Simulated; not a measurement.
## R-3 (COD entry) BaTiB2O6, displaced supercell (120 atoms): geometry optimisation

Aim: bring R-3 (COD entry) BaTiB2O6, displaced supercell (120 atoms) to a nearby minimum of the energy and see what moves.

Main program and level: unnamed code; Kohn-Sham DFT, PBE, PAW (set soft_2), plane waves.

This is a report of a sequence of runs, with most program output left out.

### 1. The structure

The cell holds 120 atoms: 12 Ba, 12 Ti, 24 B and 72 O. Cell: a = 10.041 Å, b = 10.085 Å, c = 16.384 Å, α = 90.0°, β = 90.0°, γ = 120.4°. It derives from BaTiB2O6 (R-3, COD entry), repeated 2×2×1. R-3 (COD entry) BaTiB2O6 (cell 5.021, 5.021, 16.38, 90, 90, 120), 2 x 2 x 1 conventional cells, xy shear strain -1 %; every coordinate displaced by a Gaussian of 0.03 Å.

What the set-up can't give: Sampling is at Γ alone, for a cell whose shortest periodic width is 9 Å. Spin–orbit coupling is left out, which matters for the levels of the heavy elements.

### 2. Single point at the start

The forces at the start show how far the geometry lies from a minimum of this functional.

input.yaml

```yaml
crystal:
  lattice:
    - [10.041, -0.0502, 0.0]
    - [-5.06398, 8.72086, 0.0]
    - [0.0, 0.0, 16.3844]
  atoms:
    - { symbol: Ba, position: [0.00411, 0.00367, 0.00144] }
    - { symbol: Ba, position: [0.33419, 0.16491, 0.33238] }
    - { symbol: Ba, position: [0.16901, 0.33208, 0.66661] }
    - { symbol: Ti, position: [0.16744, 0.33338, 0.16435] }
    - { symbol: Ti, position: [0.49998, 0.99746, 0.50254] }
    - { symbol: Ti, position: [0.34007, 0.17142, 0.83231] }
    - { symbol: B, position: [0.99784, 0.9958, 0.23542] }
    - { symbol: B, position: [0.33734, 0.16679, 0.56855] }
    - { symbol: B, position: [0.16942, 0.33115, 0.89988] }
    - { symbol: B, position: [0.9953, 0.99487, 0.76495] }
    - { symbol: B, position: [0.32696, 0.15978, 0.09854] }
    - { symbol: B, position: [0.16639, 0.33794, 0.43198] }
    - { symbol: O, position: [0.06592, 0.16212, 0.23641] }
    - { symbol: O, position: [0.34026, 0.40786, 0.23685] }
    - { symbol: O, position: [0.09618, 0.43652, 0.23574] }
    - { symbol: O, position: [0.39936, 0.32561, 0.56915] }
    - { symbol: O, position: [0.18216, 0.07385, 0.57012] }
    - { symbol: O, position: [0.42501, 0.0962, 0.57066] }
    - { symbol: O, position: [0.22797, 0.48861, 0.90304] }
    - { symbol: O, position: [0.00901, 0.23723, 0.90424] }
    - { symbol: O, position: [0.26794, 0.27963, 0.89957] }
    - { symbol: O, position: [0.43917, 0.34146, 0.7615] }
    - { symbol: O, position: [0.15963, 0.09876, 0.76108] }
    - { symbol: O, position: [0.41443, 0.06504, 0.76191] }
    - { symbol: O, position: [0.27399, 0.01405, 0.09655] }
    - { symbol: O, position: [0.49025, 0.26051, 0.09501] }
    - { symbol: O, position: [0.23671, 0.23158, 0.09729] }
    - { symbol: O, position: [0.10592, 0.18039, 0.43389] }
    - { symbol: O, position: [0.32302, 0.42322, 0.42816] }
    - { symbol: O, position: [0.06756, 0.39361, 0.43021] }
    - { symbol: Ba, position: [0.99678, 0.49759, 0.99875] }
    - { symbol: Ba, position: [0.33271, 0.66734, 0.33205] }
    - { symbol: Ba, position: [0.16519, 0.82663, 0.66881] }
    - { symbol: Ti, position: [0.17049, 0.83447, 0.1652] }
    - { symbol: Ti, position: [0.50017, 0.49997, 0.49894] }
    - { symbol: Ti, position: [0.33641, 0.66715, 0.83012] }
    - { symbol: B, position: [0.9963, 0.50355, 0.22792] }
    - { symbol: B, position: [0.33287, 0.66555, 0.56909] }
    - { symbol: B, position: [0.16508, 0.83425, 0.90286] }
    - { symbol: B, position: [0.99909, 0.50289, 0.7658] }
    - { symbol: B, position: [0.33921, 0.67092, 0.09976] }
    - { symbol: B, position: [0.16532, 0.83023, 0.43599] }
    - { symbol: O, position: [0.06426, 0.66069, 0.23417] }
    - { symbol: O, position: [0.34156, 0.90653, 0.23843] }
    - { symbol: O, position: [0.09452, 0.93845, 0.23713] }
    - { symbol: O, position: [0.39959, 0.81862, 0.56865] }
    - { symbol: O, position: [0.17328, 0.56856, 0.56821] }
    - { symbol: O, position: [0.42901, 0.59792, 0.56819] }
    - { symbol: O, position: [0.22179, 0.9848, 0.90279] }
    - { symbol: O, position: [0.0057, 0.74296, 0.90543] }
    - { symbol: O, position: [0.26096, 0.76773, 0.90299] }
    - { symbol: O, position: [0.43512, 0.84283, 0.76009] }
    - { symbol: O, position: [0.15793, 0.59555, 0.76249] }
    - { symbol: O, position: [0.40837, 0.56035, 0.76403] }
    - { symbol: O, position: [0.2728, 0.51119, 0.09715] }
    - { symbol: O, position: [0.48767, 0.75723, 0.09602] }
    - { symbol: O, position: [0.24234, 0.7321, 0.09544] }
    - { symbol: O, position: [0.10499, 0.67554, 0.43072] }
    - { symbol: O, position: [0.32003, 0.9235, 0.43128] }
    - { symbol: O, position: [0.06893, 0.89271, 0.42547] }
    - { symbol: Ba, position: [0.50199, 0.99898, 0.99863] }
    - { symbol: Ba, position: [0.834, 0.16292, 0.33203] }
    - { symbol: Ba, position: [0.67287, 0.33589, 0.66666] }
    - { symbol: Ti, position: [0.66237, 0.33267, 0.16801] }
    - { symbol: Ti, position: [0.99895, 0.9974, 0.49778] }
    - { symbol: Ti, position: [0.83048, 0.1636, 0.83064] }
    - { symbol: B, position: [0.49497, 0.99932, 0.23654] }
    - { symbol: B, position: [0.83227, 0.16956, 0.56615] }
    - { symbol: B, position: [0.6661, 0.33347, 0.89947] }
    - { symbol: B, position: [0.4999, 0.99751, 0.76685] }
    - { symbol: B, position: [0.8279, 0.16528, 0.10053] }
    - { symbol: B, position: [0.66212, 0.33375, 0.4319] }
    - { symbol: O, position: [0.56204, 0.14923, 0.23522] }
    - { symbol: O, position: [0.84121, 0.40887, 0.23454] }
    - { symbol: O, position: [0.59567, 0.4387, 0.23579] }
    - { symbol: O, position: [0.8918, 0.3227, 0.57109] }
    - { symbol: O, position: [0.67774, 0.07282, 0.5683] }
    - { symbol: O, position: [0.92098, 0.10043, 0.5749] }
    [... 36 atom lines left out ...]
    - { symbol: O, position: [0.77305, 0.50799, 0.09911] }
    - { symbol: O, position: [0.99153, 0.76139, 0.0941] }
    - { symbol: O, position: [0.73441, 0.72891, 0.09596] }
    - { symbol: O, position: [0.59943, 0.67294, 0.4329] }
    - { symbol: O, position: [0.82791, 0.93208, 0.43042] }
    - { symbol: O, position: [0.57205, 0.89533, 0.43159] }
kpoints:
  mp_grid: { grid: [1, 1, 1] }
hamiltonian:
  xc: pbe
scf:
  occupations: { method: fermi_dirac, width: 0.05 }
output:
  forces: true
  stress: true
  populations: true
  dos:
    method: { smearing: { sigma: 0.15 } }
    de: 0.1
    projected: { site_lists: { B: [B], Ba: [Ba], O: [O], Ti: [Ti] } }
  eigenvalues: true
```

Launch:

```
$ dft run input.yaml --threads 4 --pin off --max-ram 8192MiB --backend cpu --events-out ev --progress --plain --runs-dir out
```

It took 34 s on 4 threads of Arm Neoverse V2, shared host; peak memory 2.3 GiB; 2.2 min of CPU time.

Numbers from this run:

```yaml
free_energy: -146140.6506 eV
free_energy_per_atom: -1217.8388 eV/atom
scf_cycles: 10
pressure: 7.033 GPa
r_m_s_force_component: 1.076 eV/Å
longest_force: 6.018 eV/Å
fermi_energy: 8.181 eV
spacing_of_highest_filled_and_lowest_empty_level: 2.208 eV
spilling_of_the_projection: 0.007705
```

The r.m.s. force component of 1.1 eV/Å and the pressure of 7.0 GPa set the starting point.

Length of the force by element:

| element | coordination | atoms | mean length of the force (eV/Å) | spread | least | most |
| --- | --- | --- | --- | --- | --- | --- |
| B | all | 24 | 2.48 | 1.24 | 0.506 | 6.02 |
| Ba | all | 12 | 0.345 | 0.156 | 0.102 | 0.578 |
| O | all | 72 | 1.46 | 0.901 | 0.0771 | 3.67 |
| Ti | all | 12 | 1.17 | 0.411 | 0.493 | 1.88 |

### 3. Relaxation

The atoms are relaxed in the fixed cell, aiming at the force tolerance of the input.

input.yaml, the sections that differ from step 2:

```yaml
output:
  forces: true
relax:
  f_tol: 0.05
  max_steps: 200
# crystal, kpoints, hamiltonian, scf: as in step 2
```

Wall time 2 min (4 threads); peak memory 2.3 GiB.

The steps of the relaxation:

| step | energy less that of the first step (eV) | largest force component (eV/Å) |
| --- | --- | --- |
| 1 | 0.0000 | 5.9617 |
| 2 | -2.9403 | 2.3032 |
| 3 | -4.6892 | 0.5912 |
| 4 | -4.5929 | 0.7194 |
| 5 | -4.8212 | 0.5854 |
| 6 | -4.9180 | 0.0303 |
| 7 | -4.9180 | 0.0302 |

Relaxation step 4 was tried and not accepted.

The atoms that moved most (Å):

| atom | dx | dy | dz | length |
| --- | --- | --- | --- | --- |
| O104 | 0.120 | -0.171 | 0.006 | 0.209 |
| O107 | 0.140 | -0.147 | -0.033 | 0.205 |
| O50 | 0.144 | -0.142 | -0.035 | 0.205 |
| O90 | -0.094 | -0.167 | 0.049 | 0.197 |
| O46 | -0.191 | 0.014 | 0.016 | 0.193 |
| O24 | -0.120 | -0.147 | 0.023 | 0.191 |
| O18 | 0.032 | 0.185 | -0.007 | 0.188 |
| O29 | -0.103 | 0.150 | 0.021 | 0.183 |

The relaxation changed the energy by -41.0 meV/atom, and atoms moved by 0.12 Å r.m.s., 0.21 Å at most.

### 4. Structure statistics after relaxation

Density 4.22 g/cm³, 11.92 Å³ an atom.

Pair distribution functions g(r), in bins of 0.2 Å:

| r (Å) | total | O-O | O-B | O-Ba | O-Ti | B-B | B-Ba |
| --- | --- | --- | --- | --- | --- | --- | --- |
| 1.30 | 3.01 | 0.00 | 12.55 | 0.00 | 0.00 | 0.00 | 0.00 |
| 1.50 | 0.00 | 0.00 | 0.00 | 0.00 | 0.00 | 0.00 | 0.00 |
| 1.70 | 0.00 | 0.00 | 0.00 | 0.00 | 0.00 | 0.00 | 0.00 |
| 1.90 | 1.47 | 0.00 | 0.00 | 0.00 | 12.20 | 0.00 | 0.00 |
| 2.10 | 0.00 | 0.00 | 0.00 | 0.00 | 0.00 | 0.00 | 0.00 |
| 2.30 | 1.01 | 2.81 | 0.00 | 0.00 | 0.00 | 0.00 | 0.00 |
| 2.50 | 0.00 | 0.00 | 0.00 | 0.00 | 0.00 | 0.00 | 0.00 |
| 2.70 | 2.06 | 3.59 | 0.00 | 6.40 | 0.00 | 0.00 | 0.00 |
| 2.90 | 0.20 | 0.55 | 0.00 | 0.00 | 0.00 | 0.00 | 0.00 |
| 3.10 | 1.20 | 0.00 | 2.36 | 0.33 | 0.00 | 0.00 | 0.00 |
| 3.30 | 1.56 | 1.51 | 0.00 | 4.25 | 0.00 | 0.00 | 12.85 |
| 3.50 | 0.74 | 0.00 | 3.10 | 0.00 | 0.00 | 0.00 | 0.00 |
| 3.70 | 1.17 | 0.00 | 2.29 | 0.00 | 3.36 | 5.35 | 0.00 |
| 3.90 | 1.44 | 2.64 | 0.00 | 0.00 | 0.00 | 0.00 | 3.24 |
| 4.10 | 1.18 | 0.50 | 1.41 | 2.79 | 2.79 | 0.00 | 0.00 |
| 4.30 | 0.88 | 1.75 | 0.00 | 0.00 | 0.00 | 3.73 | 0.00 |
| 4.50 | 0.80 | 0.68 | 0.00 | 2.31 | 2.31 | 0.00 | 0.00 |
| 4.70 | 0.47 | 0.07 | 0.78 | 2.11 | 0.00 | 0.00 | 0.00 |
| 4.90 | 1.17 | 1.14 | 2.72 | 0.00 | 0.00 | 1.35 | 0.00 |
| 5.10 | 1.40 | 1.42 | 1.40 | 0.00 | 1.82 | 4.30 | 0.00 |
| 5.30 | 0.35 | 0.56 | 0.00 | 1.25 | 0.00 | 0.00 | 0.00 |
| 5.50 | 0.99 | 2.09 | 0.79 | 0.38 | 0.00 | 0.00 | 0.00 |
| 5.70 | 0.76 | 0.16 | 0.72 | 1.48 | 2.95 | 0.00 | 0.00 |
| 5.90 | 1.06 | 1.05 | 1.37 | 0.00 | 1.34 | 0.00 | 0.83 |
| 6.10 | 1.49 | 2.02 | 1.27 | 0.00 | 0.00 | 4.56 | 3.10 |
| 6.30 | 1.00 | 0.56 | 0.98 | 1.21 | 0.39 | 1.02 | 7.16 |
| 6.50 | 1.05 | 1.17 | 0.74 | 1.10 | 1.88 | 0.00 | 0.00 |
| 6.70 | 1.10 | 0.42 | 1.01 | 2.11 | 1.07 | 1.61 | 0.00 |

(Part 1 of 2 ends here.)

[Logs are printed without paths, hosts, clocks, repeated set-up lines and the standing remarks that a program may print on its own settings, such as how far it seeks lower states.]

[Hosts, paths, dates, database ids (printed as entryN), source tags and the programs' standing remarks are cut or masked in the printed files.]
